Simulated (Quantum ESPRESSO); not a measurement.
# Li2O (Fm-3m): phonons by level of theory, part 2 of 2

Aim: how far do the phonons of Li2O (Fm-3m) hang on the functional and the potentials?

Quantum ESPRESSO 7.5; DFT LDA, scalar-relativistic, plane waves, PseudoDojo norm-conserving pseudopotentials.

So far. Step 10 (Zone-centre response, PBE, PseudoDojo NC): The acoustic modes at Γ come out as far as 4.5 cm⁻¹ from zero, where they should vanish, a small numerical error; the Born charges miss their sum rule by 1.4e-4 e, which is good. Step 11 (Modes with the sum rule, PBE, PseudoDojo NC): With PBE and PseudoDojo NC the highest optical mode lies at 522 cm⁻¹, -7.3 % from the first level, in a cell 9.0 % larger.

### Step 17. Linear response at Γ, PBE+D3(BJ), GBRV ultrasoft

It starts from a fresh copy of the ground state of step 15.

File ph.in:

```
phonons
 &inputph
    prefix='x',
    outdir='./tmp',
    fildyn='g.dyn',
    tr2_ph=1.0d-18,
    epsil=.true.,
 /
0.000000000000 0.000000000000 0.000000000000
```

Started as:

```bash
OMP_NUM_THREADS=1 mpirun -n 4 ph.x -nk 4 -in ph.in > ph.out
```

The job ended after 21 s (4 MPI ranks of Arm Neoverse V2, shared host).

Read from the output:

- miss of the charge sum rule: 0.01296 e
- largest acoustic frequency at the zone centre before the sum rule: -16.69 cm⁻¹
- highest optical zone-centre mode (no LO-TO term): 560.1 cm⁻¹
- lowest optical zone-centre mode: 481.2 cm⁻¹
- mean high-frequency dielectric constant: 2.893
- largest Born charge in size (third of the trace): 1.792 e

Born charge (rows field, columns displacement), before the sum rule (e), principal values of the symmetric part by kind of site:

```tsv
atom	atoms with these values	low	middle	high	mean
Li1	2	0.89	0.89	0.89	0.89
O3	1	-1.79	-1.79	-1.79	-1.79
```

In full for Li1:

```
0.89 0.00 0.00
0.00 0.89 0.00
0.00 0.00 0.89
```

The acoustic modes at Γ come out as far as 16.7 cm⁻¹ from zero, where they should vanish, a sizeable error of basis and grid; the Born charges miss their sum rule by 0.013 e, which is good.

### Step 18. Zone-centre analysis, PBE+D3(BJ), GBRV ultrasoft

File dynmat.in:

```
 &input
    fildyn='g.dyn',
    asr='simple',
    fileig='dynmat.eig',
    lperm=.true.,
 /
```

Started as:

```bash
dynmat.x -in dynmat.in > dynmat.out
```

Wall time 0.45 s (1 thread).

Numbers from this step:

```
highest optical zone-centre mode (no LO-TO term) : 560.7 cm⁻¹
lowest optical zone-centre mode                  : 481.6 cm⁻¹
mean static dielectric constant                  : 6.839
```

Unit eigenvectors of the mass-weighted matrix after the sum rule; no LO-TO term. Modes at Γ, with each element's share of the kinetic energy:

```tsv
mode	frequency (cm⁻¹)	symmetry	Li %	O %
1	0.0	acoustic	46	54
2	0.0	acoustic	46	54
3	0.0	acoustic	46	54
4	481.6	T1u	54	46
5	481.6	T1u	54	46
6	481.6	T1u	54	46
7	560.7	T2g	100	0
8	560.7	T2g	100	0
9	560.7	T2g	100	0
```

With PBE+D3(BJ) and GBRV ultrasoft the highest optical mode lies at 561 cm⁻¹, -0.4 % from the first level, in a cell 2.1 % larger.

### Step 19. A frozen mode, PBE+D3(BJ), GBRV ultrasoft

File frozen.in:

```
 &control
    calculation='scf',
    prefix='x',
    outdir='./tmp',
    pseudo_dir='./pseudo',
    tprnfor=.true.,
 /
 &system
    ibrav=2,
    celldm(1)=8.54580344,
    nat=3,
    ntyp=2,
    ecutwfc=45.0,
    ecutrho=270.0,
    occupations='fixed',
    nbnd=8,
    vdw_corr='grimme-d3',
    dftd3_version=4,
    dftd3_threebody=.false.,
 /
 &electrons
    conv_thr=1.0d-11,
    mixing_beta=0.7,
    electron_maxstep=100,
 /
ATOMIC_SPECIES
 Li      6.9400  Li.upf
 O      15.9990  O.upf
ATOMIC_POSITIONS crystal
 Li     0.753316937   0.753316937   0.746683063
 Li     0.246683063   0.246683063   0.253316937
 O      0.000000000   0.000000000   0.000000000
K_POINTS automatic
 8 8 8 0 0 0
```

Started as:

```bash
OMP_NUM_THREADS=1 mpirun -n 4 pw.x -nk 4 -in frozen.in > frozen.out
```

Wall time 3.6 s (4 MPI ranks).

This step gave:

| Quantity | Value |
| --- | --- |
| gap on the k-mesh | 5.096 eV |
| frequency from the forces | 560.3 cm⁻¹ |
| frequency from linear response | 560.7 cm⁻¹ |

The forces give 560.3 cm⁻¹ against 560.7 cm⁻¹ from linear response after the sum rule and 560.1 cm⁻¹ before it.

### Step 20. A frozen mode, PBE+D3(BJ), GBRV ultrasoft

Changes to frozen.in since step 19:

```diff
@@ -29,5 +29,5 @@
 ATOMIC_POSITIONS crystal
- Li     0.753316937   0.753316937   0.746683063
- Li     0.246683063   0.246683063   0.253316937
- O      0.000000000   0.000000000   0.000000000
+ Li     0.746346730   0.747019396   0.753653270
+ Li     0.246346730   0.247019396   0.253653270
+ O      0.003169527   0.002585611  -0.003169527
 K_POINTS automatic
```

It took 4.9 s on 4 MPI ranks.

This step gave:

```
gap on the k-mesh              : 5.124 eV
frequency from the forces      : 481.3 cm⁻¹
frequency from linear response : 481.6 cm⁻¹
```

The forces give 481.3 cm⁻¹ against 481.6 cm⁻¹ from linear response after the sum rule and 481.2 cm⁻¹ before it.

### Step 21. The ladder

Simple sum rule. Levels:

```tsv
functional	potentials	ecutwfc (Ry)	k mesh	volume (Å³/atom)	pressure (GPa)	gap (eV)	optical mode 1 (cm⁻¹)	optical mode 2 (cm⁻¹)	optical mode 3 (cm⁻¹)	optical mode 4 (cm⁻¹)	optical mode 5 (cm⁻¹)	optical mode 6 (cm⁻¹)	mean ε∞	CPU time (s)
LDA	PseudoDojo norm-conserving	84	8x8x8	7.549	-0.03	4.984	481	481	481	562.8	562.8	562.8	2.897	163
PBE	PseudoDojo norm-conserving	84	8x8x8	8.23	-0.03	5.002	425.8	425.8	425.8	521.8	521.8	521.8	2.903	227.9
PBE+D3(BJ)	GBRV ultrasoft	45	8x8x8	7.707	0.1	5.126	481.6	481.6	481.6	560.7	560.7	560.7	2.893	93.4
```

### Step 22. Results

```yaml
space_group_after_relaxation: Fm-3m
volume_per_atom: 7.55 Å³
gap_on_the_k_mesh: 4.98 eV
highest_optical_zone_centre_mode_no_lo_to_term: 562.8 cm⁻¹
lowest_optical_zone_centre_mode: 481.0 cm⁻¹
highest_mode_moved_by_the_lo_to_term: 741.9 cm⁻¹
mean_high_frequency_dielectric_constant: 2.90
largest_born_charge_in_size_third_of_the_trace: 1.78 e
mean_static_dielectric_constant: 6.89
imaginary_optical_modes_at_the_zone_centre_first_level_no_q_mesh_in_this_session: none
highest_listed_optical_mode_lda_with_pseudodojo_nc: 562.8 cm⁻¹
highest_listed_optical_mode_pbe_with_pseudodojo_nc: 521.8 cm⁻¹
highest_listed_optical_mode_pbe_d3_bj_with_gbrv_ultrasoft: 560.7 cm⁻¹
```

Counted from their means, the levels span 8.7 % in volume and 7.5 % in the highest listed mode. Levels with a larger cell give a softer mode. Left out of this account: rVV10 with GBRV ultrasoft, since it is gradient-corrected and no frozen-mode check or second program bears its response out. What is said of the levels holds for those shown. At the LDA level the optical modes of Li2O (Fm-3m) at the zone centre (no LO-TO term) run from 481 to 563 cm⁻¹. Along the directions run, the highest mode that the macroscopic field moves lies at 742 cm⁻¹. Lattice motion raises the mean dielectric constant from 2.897 to 6.890. The Born charge of O is -1.778 e against a formal charge of -2, somewhat under it. Of the 6 optical modes, 3 are infrared active alone and 3 are Raman active alone; inversion symmetry keeps the two sets apart. These are harmonic frequencies at zero temperature: anharmonic shifts and linewidths and thermal expansion are left out.

Comparison with the measured values:

| quantity | measured | LDA PseudoDojo norm-conserving, Quantum ESPRESSO | PBE PseudoDojo norm-conserving, Quantum ESPRESSO | PBE D3(BJ) GBRV ultrasoft, Quantum ESPRESSO |
| --- | --- | --- | --- | --- |
| Raman mode, T2g (cm⁻¹) | 520 | 563 (+8.2 %) | 522 (+0.3 %) | 561 (+7.8 %) |

Measured values from arxiv:2306.08735 (2023).

**Verdict.** The Raman mode is off by +8.2 % at LDA PseudoDojo norm-conserving, Quantum ESPRESSO: a clear miss. Of the levels listed, nearest comes PBE PseudoDojo norm-conserving, Quantum ESPRESSO (+0.3 %). The grades are ours: good and fair within 3 and 7 % for the Raman mode. Zero-point motion and thermal expansion are not in the computed Raman mode.

[Host names and launcher messages were left out of these logs when they were recorded.]

[Logs are printed without paths, hosts, clocks, repeated set-up lines and the standing remarks that a program may print on its own settings, such as how far it seeks lower states.]

[Hosts, paths, dates, database ids (printed as entryN), source tags and the programs' standing remarks are cut or masked in the printed files.]
